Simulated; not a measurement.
# Optical response of CdSe (Cadmoselite)

Wanted: where CdSe (Cadmoselite) starts to absorb, how strongly, and its refractive index. The cell comes from an older database entry, whose edges can differ from later determinations, mostly by under a per cent.

Method: DFT, PBE, plane-wave PAW, default files, scalar-relativistic, independent-particle optical response without local fields.

The database entry behind the starting cell differs from later determinations by our own check (inner coordinate of an old entry), so it need not match the best structure at ambient conditions.

## 1. Set-up

Symmetry: P6_3mc, No. 186, hexagonal system. The conventional cell has a = 4.300 Å, b = 4.300 Å, c = 7.020 Å, α = 90.00°, β = 90.00°, γ = 120.00°. Nearest to Cd lie 4 Se at 2.61 to 2.70 Å. Nearest to Se lie 4 Cd at 2.61 to 2.70 Å. Farther neighbours and most contacts between anions are not listed.

As a file:

```cif
data_structure
_symmetry_space_group_name_H-M 'P6_3mc'
_symmetry_Int_Tables_number 186
_cell_length_a 4.3000
_cell_length_b 4.3000
_cell_length_c 7.0200
_cell_angle_alpha 90.000
_cell_angle_beta 90.000
_cell_angle_gamma 120.000
_cell_volume 112.41
loop_
_atom_site_label
_atom_site_type_symbol
_atom_site_symmetry_multiplicity
_atom_site_Wyckoff_symbol
_atom_site_fract_x
_atom_site_fract_y
_atom_site_fract_z
_atom_site_occupancy
Cd1 Cd 2 b 0.66667 0.33333 0.50000 1
Se1 Se 2 b 0.66667 0.33333 0.88500 1
```

## 2. Ground state and bands

The self-consistent density comes first; it also tells whether there is a gap, which decides the occupations and the need for a Drude term.

This step: DFT, PBE, plane-wave PAW, default files, scalar-relativistic, ground state.

Contents of input.yaml:

```yaml
crystal:
  lattice:
    - [4.3, 0.0, 0.0]
    - [-2.15, 3.7239092363, 0.0]
    - [0.0, 0.0, 7.02]
  atoms:
    - { symbol: Cd, position: [0.6666666667, 0.3333333333, 0.5] }
    - { symbol: Cd, position: [0.3333333333, 0.6666666667, 0.0] }
    - { symbol: Se, position: [0.6666666667, 0.3333333333, 0.885] }
    - { symbol: Se, position: [0.3333333333, 0.6666666667, 0.385] }
kpoints:
  mp_grid: { grid: [7, 7, 4] }
  band_path:
    path:
      - [[0.0, 0.0, 0.0], [0.5, 0.0, 0.0], [0.33333333, 0.33333333, 0.0], [0.0, 0.0, 0.0], [0.0, 0.0, 0.5], [0.5, 0.0, 0.5], [0.33333333, 0.33333333, 0.5], [0.0, 0.0, 0.5]]
      - [[0.5, 0.0, 0.5], [0.5, 0.0, 0.0]]
      - [[0.33333333, 0.33333333, 0.0], [0.33333333, 0.33333333, 0.5]]
    npoints: 5
scf:
  occupations: { method: fermi_dirac, width: 0.05 }
  n_extra_bands: 8
hamiltonian:
  xc: pbe
  pseudopotentials: { kind: paw }
output:
  forces: true
  stress: true
  populations: true
  write_bands: true
```

Started as:

```sh
> dft run input.yaml --threads 4 --pin off --max-ram 8192MiB --backend cpu --events-out ev --progress --plain --runs-dir out
```

Numbers of over 12 decimals in the logs are rounded to 6 here.

The log of the run:

```text
scf.n_extra_bands = 8 over 36 filled bands (N_el = 72.0): the run solves 44 bands
Engine: dft, aarch64-unknown-linux-gnu
Pseudopotentials: kind: paw
Pseudopotential: Cd, paw, valence charge 20, recommended cutoff 420 eV (normal), Cd.paw
Pseudopotential: Se, paw, valence charge 16, recommended cutoff 420 eV (normal), Se.paw
Functional definition: PBE
  parameter kappa = 0.804
  parameter beta = 0.066725
  exchange = pbe_x(kappa = kappa, mu = beta*pi^2/3)
  correlation = pbe_c(beta = beta)
Crystal: 4 atoms, lattice volume = 112.410 Å³
Basis set: ecut = 420 eV, 2189 PW (Γ), exchange–correlation on 60×60×96 points (8 copies of the dense FFT grid, shifted against one another)
Bands: 44, of which v1, the nominal top of the filled ones, is band 36 counted from 1 (35 counted from 0)
Symmetry: 12 space group operations
Space group: P63mc (ITA 186), of the structure as read, at distance tolerance 4.8e-5 Å
k-points: 24 of 196 (time reversal used)
Non-local potential: Cd, projectors of the file, l = 0: 3, l = 1: 2, l = 2: 2, l = 3: 1
Non-local potential: Se, projectors of the file, l = 0: 2, l = 1: 2, l = 2: 3, l = 3: 1
PAW form: soft (Blöchl's): semilocal exchange-correlation on the pseudo side does not see the compensation charge
PAW one-centre angular grid: Cd, 590 points (default); XC on 64 Gauss nodes
PAW one-centre angular grid: Se, 590 points (default); XC on 64 Gauss nodes
Initial density: superposition of atomic densities (neutral atoms: chi_scale 0, normalization atom), corrected by the library's trained network
Initial wavefunctions: pseudopotential atomic-orbital guess
Functional: x = pbe(κ = 0.804, μ = 0.219515), c = pbe(β = 0.066725)
SCF iter   1: F=—  HF=-27449.509514 eV  |F-HF|=—  |Δ(HF+E_count)|=         —  Δρ=8.74e-4  dr2=1.68e-3  ethr=1.77e-3  ⟨swp⟩=6.3  Hψ=3881  notcnv=0  defer=12
preconditioner: auto → Resta (q_TF=auto, 2.533 Å⁻¹)  ε∞=4.0  [insulator: Δε(μ)=0.690 eV  Ē_g=12.156 eV  σ=0.050 eV  W_gap=1.00  n_scr=34 (ndim 8)  ℏωp=21.0 eV  f_vac=0.201  D(μ)=0.00/eV (n_scr^D=0)  ε∞_Penn≈4.0]
SCF iter   2: F=—  HF=-27449.510657 eV  |F-HF|=—  |Δ(HF+E_count)|=   1.14e-3  Δρ=5.03e-4  dr2=5.13e-4  ethr=2.34e-6  ⟨swp⟩=2.0  Hψ=1682  notcnv=0  defer=23
SCF iter   3: F=—  HF=-27449.510698 eV  |F-HF|=—  |Δ(HF+E_count)|=   4.11e-5  Δρ=2.29e-4  dr2=4.26e-5  ethr=7.12e-7  ⟨swp⟩=2.0  Hψ=1418  notcnv=0  defer=23
SCF iter   4: F=—  HF=-27449.510763 eV  |F-HF|=—  |Δ(HF+E_count)|=   6.46e-5  Δρ=9.93e-5  dr2=1.16e-5  ethr=5.92e-8  ⟨swp⟩=2.5  Hψ=1775  notcnv=0  defer=23
SCF iter   5: F=—  HF=-27449.510778 eV  |F-HF|=—  |Δ(HF+E_count)|=   1.50e-5  Δρ=3.45e-5  dr2=2.10e-6  ethr=1.61e-8  ⟨swp⟩=2.0  Hψ=1369  notcnv=0  defer=23
SCF iter   6: F=—  HF=-27449.510780 eV  |F-HF|=—  |Δ(HF+E_count)|=   1.88e-6  Δρ=9.87e-6  dr2=1.05e-7  ethr=2.92e-9  ⟨swp⟩=2.0  Hψ=1419  notcnv=0  defer=23
SCF iter   7: F=-27449.510780 eV  HF=-27449.510780 eV  |F-HF|=9.53e-9  |Δ(HF+E_count)|=   2.49e-7  Δρ=4.99e-6  dr2=2.55e-8  ethr=1.39e-10  ⟨swp⟩=8.3  Hψ=4611  notcnv=0
SCF 1 converged in 7 iterations: F = -27449.510780 eV  dr2 = 2.55e-8
  greatest PAW one-centre occupation: 1.000 electrons in one spin orbital (limit 2), on the Cd atom at site 1 (counted from 0), in its partial waves of l = 0
NSCF: frozen V_eff on 48 k-points
SCF converged after 7 iterations
Free energy (F): -27449.510780 eV
Harris-Foulkes:  -27449.510780 eV  (|F-HF|=9.53e-9)
Internal energy: -27449.510765 eV  (E = F + TS)
E sigma→0 (E₀):  -27449.510773 eV
Entropy (-TS):   -0.000015 eV (-0.004 meV/atom)
Fermi energy:    7.861806 eV
--- Per-component energies (eV) ---
  E_band       = -1779.235612
  E_kinetic    = 1248.246232
  E_local      = -12776.457208  (includes V_loc(G=0)·N_el)
  E_nonlocal   = -1124.723767
  E_hartree    = 6078.069619
  E_xc         = -562.480721
  E_vxc        = -640.392412  (∫ρ·V_xc dr)
  E_paw        = -11989.161000  (= ΣΔE_a)
  E_vpaw       = -642.062658  (= ΣTr[D̂ρ^β])
  E_aug_tail   = -0.001150  (compensation charges beyond the density's cutoff)
  E_ewald      = -8323.002769
  E_smearing   = -0.000015  (= −TS)
  E_closure    = -0.000000  (closes the sum)
  Σ components = -27449.510780   (vs F -27449.510780, Δ=0.00e0)
--- Forces (eV/Å), atoms counted from 1 ---
  atom   1  Cd    -0.00000000     0.00000000     0.28164953
  atom   2  Cd    -0.00000000    -0.00000000     0.28164953
  atom   3  Se    -0.00000000     0.00000000    -0.28164259
  atom   4  Se     0.00000000    -0.00000000    -0.28164259
  max |Σ_I F_I| component: 1.39e-5 eV/Å
--- Stress (GPa, compression-positive) ---
        3.687343      -0.000000       0.000000
       -0.000000       3.687343      -0.000000
        0.000000      -0.000000       1.663183
  P = ⅓ Tr σ = 3.0126 GPa (30.126 kbar)
--- Band table (eV; the first three rows and the last of 24) ---
  k-point 0: bands = [... 32 lower, 6.7613, 7.4658, 7.4770, 7.4770, 8.1796, 9.5998, 13.3661, 13.3661, ... 4 higher]
  k-point 1: bands = [... 32 lower, 6.8590, 6.8590, 7.3644, 7.3644, 9.2050, 9.7037, 13.1748, 13.4481, ... 4 higher]
  k-point 2: bands = [... 32 lower, 7.1043, 7.1043, 7.1043, 7.1043, 9.8165, 9.8165, 13.2979, 13.2979, ... 4 higher]
  k-point 23: bands = [... 32 lower, 5.1404, 5.1404, 6.3935, 6.3935, 11.2526, 11.2526, 13.2410, 13.2410, ... 4 higher]
--- Löwdin populations: 4 sites ---
  site symbol       q [e]
     0     Cd     18.7660
     1     Cd     18.7660
     2     Se     17.0425
     3     Se     17.0425
  spilling = 0.005320 (of n_electrons = 72.000000)
```

Elapsed: 5.3 s, on 4 threads of Arm Neoverse V2, shared host; peak memory 0.5 GiB.

This step gave:

| Property | Result |
| --- | --- |
| free energy | -27449.5108 eV |
| Fermi energy | 7.862 eV |
| gap by band count | 0.7026 eV |
| electrons | 72 |
| symmetry operations | 12 |
| pressure | 3.013 GPa |
| volume | 112.4 Å³ |
| gap on the path | 0.7026 eV |
| least direct gap on the path | 0.7026 eV |

There is a gap, 0.70 eV on the path, so no carriers' term is needed. The cell is left with a pressure of 3.0 GPa and forces up to 0.28 eV/Å, as it stands unrelaxed at this level.

The electronic bands at the labelled points (eV, zero at the Fermi level; v1 is the highest filled band, c1 the lowest empty one):

```csv
point,v4,v3,v2,v1,c1,c2,c3,c4
Γ,-1.10,-0.40,-0.39,-0.39,0.32,1.74,5.50,5.50
0.60 of the way,-2.89,-1.89,-1.01,-0.94,2.50,3.07,4.79,5.43
M,-2.94,-2.24,-1.62,-1.22,2.85,2.93,4.42,5.77
0.60 of the way,-3.14,-2.50,-1.90,-1.79,3.76,4.15,4.23,5.81
K,-3.45,-2.17,-2.17,-2.16,4.01,4.42,4.42,6.67
0.40 of the way,-2.95,-2.44,-1.42,-1.17,3.11,4.03,4.79,4.95
Γ,-1.10,-0.40,-0.39,-0.39,0.32,1.74,5.50,5.50
0.40 of the way,-1.04,-1.04,-0.46,-0.46,1.12,1.81,5.42,5.55
A,-0.76,-0.76,-0.76,-0.76,1.96,1.96,5.44,5.44
0.40 of the way,-1.61,-1.61,-1.14,-1.14,2.95,2.95,4.62,4.62
L,-1.76,-1.76,-1.67,-1.67,2.61,2.61,4.41,4.41
0.40 of the way,-2.24,-2.24,-1.53,-1.53,2.99,2.99,4.69,4.69
H,-2.87,-2.87,-1.44,-1.44,3.42,3.42,5.53,5.53
0.40 of the way,-2.02,-2.02,-1.62,-1.62,3.41,3.41,4.79,4.79
A,-0.76,-0.76,-0.76,-0.76,1.96,1.96,5.44,5.44
jump to L,-1.76,-1.76,-1.67,-1.67,2.61,2.61,4.41,4.41
0.60 of the way,-2.63,-2.15,-1.48,-1.33,2.54,2.98,4.72,5.06
M,-2.94,-2.24,-1.62,-1.22,2.85,2.93,4.42,5.77
jump to K,-3.45,-2.17,-2.17,-2.16,4.01,4.42,4.42,6.67
0.40 of the way,-3.34,-2.31,-1.92,-1.92,4.09,4.09,4.30,6.12
H,-2.87,-2.87,-1.44,-1.44,3.42,3.42,5.53,5.53
```

## 3. Spectrum

The spectrum is a sum over vertical transitions between filled and empty bands at the fixed density, so many empty bands are needed.

This step: DFT, PBE, plane-wave PAW, default files, scalar-relativistic, independent-particle optical response without local fields.

input.yaml, the sections that differ from step 2:

```yaml
kpoints:
  mp_grid: { grid: [7, 7, 4] }
scf:
  occupations: { method: fixed }
output:
  optics:
    e_range: [0, 14]
    de: 0.05
    sigma: 0.1
    nscf_kmesh: { grid: [6, 6, 3] }
    bands: { spectra_wanted_up_to: 14 }
# crystal, hamiltonian: as in step 2
```

The log of the run:

```text
[...]
Crystal: 4 atoms, lattice volume = 112.410 Å³
Basis set: ecut = 420 eV, 2189 PW (Γ)
Bands: 44, of which v1, the nominal top of the filled ones, is band 36 counted from 1 (35 counted from 0)
[... 1 set-up line as in the run before ...]
[...]
k-points: 24 of 196 (time reversal used)
[...]
SCF iter   1: F=—  HF=-27449.509557 eV  |F-HF|=—  |Δ(HF+E_count)|=         —  Δρ=8.86e-4  dr2=1.75e-3  ethr=1.77e-3  ⟨swp⟩=4.9  Hψ=3223  notcnv=0  defer=143
[...]
SCF iter  10: F=-27449.510793 eV  HF=-27449.510793 eV  |F-HF|=0.00e0  |Δ(HF+E_count)|=  2.40e-10  Δρ=5.62e-8  dr2=3.93e-12  ethr=1.00e-12  ⟨swp⟩=7.9  Hψ=4511  notcnv=0
SCF 1 converged in 10 iterations: F = -27449.510793 eV  dr2 = 3.93e-12
[...]
NSCF: frozen V_eff on 14 k-points
[...]
output.optics: what the bands over the 71 summed would add to eps1, eps2 and the energy-loss function is held between a lower and an upper bound (8 Lanczos steps). eps1, eps2 and their loss function (loss_summed_bands) are given on every row as the summed bands alone make them. Along an axis, on a row where the two bounds hold the loss function to about 1 % of the greater of itself and 0.5 % of |1/eps|, its cell (loss_completed) is given, with the completed eps1 and eps2 that it is formed of (a cell that is left empty reads nan in the table and null in the record). The two bounds hold it so along every axis on all 281 rows up to 14.000 eV. [rest of the remark cut]
SCF converged after 10 iterations
Free energy (F): -27449.510793 eV
[...]
Internal energy: -27449.510793 eV  (E = F + TS)
E sigma→0 (E₀):  -27449.510793 eV
Fermi energy:    7.476934 eV
[...]
--- Band table (eV; the first three rows and the last of 24) ---
  k-point 0: bands = [... 32 lower, 6.7612, 7.4657, 7.4769, 7.4769, 8.1795, 9.5998, 13.3661, 13.3661, ... 4 higher]
  k-point 1: bands = [... 32 lower, 6.8590, 6.8590, 7.3643, 7.3643, 9.2050, 9.7037, 13.1748, 13.4481, ... 4 higher]
  k-point 2: bands = [... 32 lower, 7.1043, 7.1043, 7.1043, 7.1043, 9.8165, 9.8165, 13.2978, 13.2978, ... 4 higher]
  k-point 23: bands = [... 32 lower, 5.1403, 5.1403, 6.3934, 6.3934, 11.2526, 11.2526, 13.2410, 13.2410, ... 4 higher]
```

The job ended after 47 s (4 threads; peak memory 1 GiB).

This step gave:

| Property | Result |
| --- | --- |
| electronic dielectric constant ε∞, mean over x, y and z (by symmetry where fewer were run) | 7.843 |
| absorption onset, first axis (α over 10⁴ cm⁻¹, or the direct gap if that lies higher) | 0.7715 eV |
| main peak of Im epsilon, first axis | 6.228 eV |
| photocurrent from vertical transitions in a film 500 nm thick on a perfect mirror (two passes), AM1.5G, no front reflection, all carriers collected | 56.22 mA/cm² |
| least direct gap on the mesh | 0.7026 eV |
| bands summed | 71 |
| spectra valid up to | 23.42 eV |
| program's estimate of the k-sum error in Im epsilon | 0.11 % |
| electrons in the f-sum | 24.33 |

The Im ε has structure finer than the step of the table below, so its rows give means over 0.5 eV, whole bins alone (the curve runs from 0 to 14 eV). Peaks (eV: height): E ∥ x or y 5.10: 9.26, 6.25: 11.0; E ∥ z 3.90: 11.1, 6.20: 13.4, 7.55: 7.04.

The Im ε by photon energy; means over each step:

```csv
photon energy (eV),E ∥ x or y,E ∥ z
0.5,0.0905,0.0808
1.0,1.35,1.41
1.5,1.76,1.89
2.0,1.95,2.11
2.5,2.35,2.39
3.0,4.44,2.95
3.5,5.17,4.98
4.0,7.81,10.5
4.5,7.99,9.61
5.0,8.34,5.99
5.5,5.18,3.46
6.0,8.71,9.40
6.5,8.03,8.27
7.0,6.97,5.51
7.5,6.38,6.30
8.0,3.47,3.47
8.5,2.78,2.85
9.0,2.33,2.35
9.5,1.75,2.13
10.0,1.38,1.54
10.5,1.49,1.17
11.0,1.46,1.32
11.5,1.08,1.09
12.0,0.745,0.818
12.5,0.803,0.803
13.0,0.875,0.884
13.5,0.746,0.756
```

Table of Re ε by photon energy:

```csv
photon energy (eV),E ∥ x or y,E ∥ z
0.0,7.85,7.82
0.5,8.20,8.17
1.0,8.47,8.49
1.5,7.97,7.92
2.0,8.02,7.82
2.5,8.64,8.07
3.0,8.67,8.79
3.5,8.55,10.6
4.0,6.71,6.95
4.5,4.50,3.03
5.0,4.04,-0.401
5.5,2.72,4.03
6.0,4.54,6.91
6.5,-0.874,-2.34
7.0,-0.878,-0.869
7.5,-2.20,-0.830
8.0,-3.04,-2.83
8.5,-1.65,-1.39
9.0,-1.62,-1.30
9.5,-1.38,-1.36
10.0,-0.730,-1.01
10.5,-0.443,-0.573
11.0,-0.618,-0.331
11.5,-0.671,-0.492
12.0,-0.263,-0.180
12.5,0.107,0.151
13.0,0.0166,0.0303
13.5,0.273,0.333
14.0,0.135,0.217
```

The loss function −Im 1/ε at q → 0 by energy loss; read off at these points:

```csv
energy loss (eV),E ∥ x or y,E ∥ z
0.500,1.6e-5,1.3e-5
0.750,0.00813,0.00768
1.000,0.0196,0.0201
1.250,0.0241,0.0256
1.500,0.0264,0.0285
1.750,0.0278,0.0306
2.000,0.0285,0.0320
2.250,0.0287,0.0330
2.500,0.0287,0.0336
2.750,0.0295,0.0339
3.000,0.0489,0.0340
3.250,0.0524,0.0340
3.500,0.0507,0.0341
3.750,0.0511,0.0397
4.000,0.0730,0.0653
4.250,0.0776,0.0812
4.500,0.0933,0.0947
4.750,0.0976,0.109
5.000,0.0968,0.178
5.250,0.135,0.248
5.500,0.163,0.117
5.750,0.0979,0.0739
6.000,0.0906,0.0712
6.250,0.0900,0.0778
6.500,0.144,0.125
6.750,0.136,0.157
7.000,0.143,0.183
7.250,0.148,0.186
7.500,0.138,0.141
7.750,0.126,0.129
8.000,0.165,0.176
8.250,0.238,0.268
8.500,0.262,0.274
8.750,0.271,0.284
9.000,0.288,0.325
9.250,0.325,0.374
9.500,0.352,0.330
9.750,0.435,0.382
10.000,0.575,0.453
10.250,0.608,0.496
10.500,0.623,0.716
10.750,0.580,0.737
11.000,0.576,0.701
11.250,0.624,0.674
11.500,0.669,0.766
11.750,0.903,0.974
12.000,1.20,1.15
12.250,1.43,1.33
12.300,1.44,1.37
12.350,1.40,1.38
12.500,1.21,1.24
12.750,1.08,0.967
13.000,1.07,1.13
13.250,1.37,1.30
13.350,1.42,1.32
13.500,1.25,1.15
13.750,0.935,0.874
14.000,1.06,0.840
```

The reflectivity at normal incidence has structure finer than the step of the table below, so its rows give means over 0.5 eV, whole bins alone (the curve runs from 0 to 14 eV). Peaks (eV: height): E ∥ x or y 5.20: 37.7, 6.35: 44.4, 7.90: 54.8, 11.60: 35.4; E ∥ z 4.85: 39.2, 6.40: 48.3, 7.90: 53.3, 9.70: 40.4, 11.60: 29.9.

Reflectivity at normal incidence against photon energy; means over each step:

```csv
photon energy (eV),E ∥ x or y (%),E ∥ z (%)
0.5,23.5,23.4
1.0,24.3,24.4
1.5,23.5,23.5
2.0,23.8,23.5
2.5,25.5,24.3
3.0,28.2,26.2
3.5,28.8,31.2
4.0,32.3,37.4
4.5,32.1,36.9
5.0,34.0,32.4
5.5,25.8,19.2
6.0,34.0,35.2
6.5,39.6,44.3
7.0,39.0,36.1
7.5,44.3,39.7
8.0,51.6,49.7
8.5,41.7,38.8
9.0,42.1,38.0
9.5,41.8,38.0
10.0,34.0,38.4
10.5,26.9,32.1
11.0,29.6,25.2
11.5,33.9,29.4
12.0,27.3,23.7
12.5,15.4,14.3
13.0,16.3,15.3
13.5,11.1,9.74
```

Values under 1 per cm are given as 1. Absorption coefficient against photon energy:

```csv
photon energy (eV),E ∥ x or y (1/cm),E ∥ z (1/cm)
0.0,1,1
0.5,9.70,7.57
1.0,25135,25848
1.5,47164,50721
2.0,68888,75551
2.5,97812,1.0e5
3.0,2.4e5,1.5e5
3.5,2.9e5,2.4e5
4.0,5.7e5,7.0e5
4.5,7.1e5,8.6e5
5.0,8.2e5,8.8e5
5.5,6.3e5,3.7e5
6.0,9.8e5,8.4e5
6.5,1.3e6,1.5e6
7.0,1.4e6,1.3e6
7.5,1.6e6,1.5e6
8.0,1.6e6,1.5e6
8.5,1.4e6,1.3e6
9.0,1.4e6,1.3e6
9.5,1.3e6,1.4e6
10.0,1.1e6,1.2e6
10.5,1.1e6,1.0e6
11.0,1.2e6,1.0e6
11.5,1.1e6,1.1e6
12.0,8.8e5,8.7e5
12.5,7.6e5,7.2e5
13.0,8.9e5,8.6e5
13.5,6.6e5,6.5e5
14.0,9.0e5,9.8e5
```

At chosen wavelengths:

```csv
wavelength (nm),n xy,k xy,R (%) xy,1/α xy,n z,k z,R (%) z,1/α z
800,2.84,0.314,23.4,203 nm,2.83,0.338,23.4,188 nm
633,2.85,0.337,23.6,149 nm,2.82,0.369,23.4,136 nm
532,2.91,0.365,24.5,116 nm,2.85,0.398,23.9,106 nm
450,3.14,0.484,27.7,74 nm,2.93,0.444,25.0,81 nm
405,3.01,0.791,27.9,41 nm,3.03,0.499,26.5,65 nm
365,2.99,0.796,27.8,36 nm,3.23,0.616,29.3,47 nm
308,2.91,1.397,32.5,18 nm,3.11,1.735,37.5,14 nm
```

Rows near the edge hang on the gap, which this functional as a rule makes too small, and phonon-assisted absorption is left out.

A polished face would reflect 24 % of daylight and look grey (CIE x = 0.304, y = 0.317 under D65).

The f-sum over the summed bands holds 24.3 of the cell's 72 electrons outside the frozen cores, 40 of which lie in bands more than 12 eV below the Fermi level, whose transitions come at higher energies. Up to 14 eV the strength has a mean oscillator energy of 5.3 eV, close to the main peak.

## 4. Summary of results

```yaml
gap_on_the_path: 0.703 eV
least_direct_gap_on_the_path: 0.703 eV
electronic_dielectric_constant_eps_infinity_mean_over_x_y_and_z_by_symmetry_where_fewer_were_run_independent_particles: 7.84
absorption_onset_first_axis_alpha_over_1e4_cm_minus1_or_the_direct_gap_if_that_lies_higher: 0.772 eV
main_peak_of_im_epsilon_first_axis: 6.23 eV
photocurrent_from_vertical_transitions_in_a_film_500_nm_thick_on_a_perfect_mirror_two_passes_am1p5g_no_front_reflection_all_carriers_collected: 56.2 mA/cm²
```

In words: At this level (PBE, independent particles) CdSe has a mean ε∞ = 7.84 and n = 2.98 at 1550 nm (E ∥ x); absorption sets in near 0.8 eV, and Im ε peaks at 6.2 eV (E ∥ x). The gap on the path is direct, 0.70 eV. The absorption coefficient passes 10⁴ cm⁻¹ at 0.77 eV, in the infrared, so it absorbs across the visible. Distinct maxima of Im ε, read by a parabola through the highest points, lie at 3.94 eV (8.4), 4.41 eV (8.6), 5.12 eV (9.3) and 6.23 eV (11) for E ∥ x or y. The static values by axis are 7.85 (xy), 7.82 (z). The f-sum over the summed bands holds 24.3 of the cell's 72 electrons outside the frozen cores, 40 of which lie in bands more than 12 eV below the Fermi level, whose transitions come at higher energies. Up to 14 eV the strength has a mean oscillator energy of 5.3 eV, close to the main peak. A polished face would reflect 24 % of daylight and look grey (CIE x = 0.304, y = 0.317 under D65). Excitons and phonon-assisted transitions are missing, and so are local fields; PBE gaps are as a rule too small, which pulls the onset down and ε∞ up. In the base run ε includes the program's bounded estimate of what the bands above those summed add.

[Logs are printed without paths, hosts, clocks, repeated set-up lines and the standing remarks that a program may print on its own settings, such as how far it seeks lower states.]

[Hosts, paths, dates, database ids (printed as entryN), source tags and the programs' standing remarks are cut or masked in the printed files.]
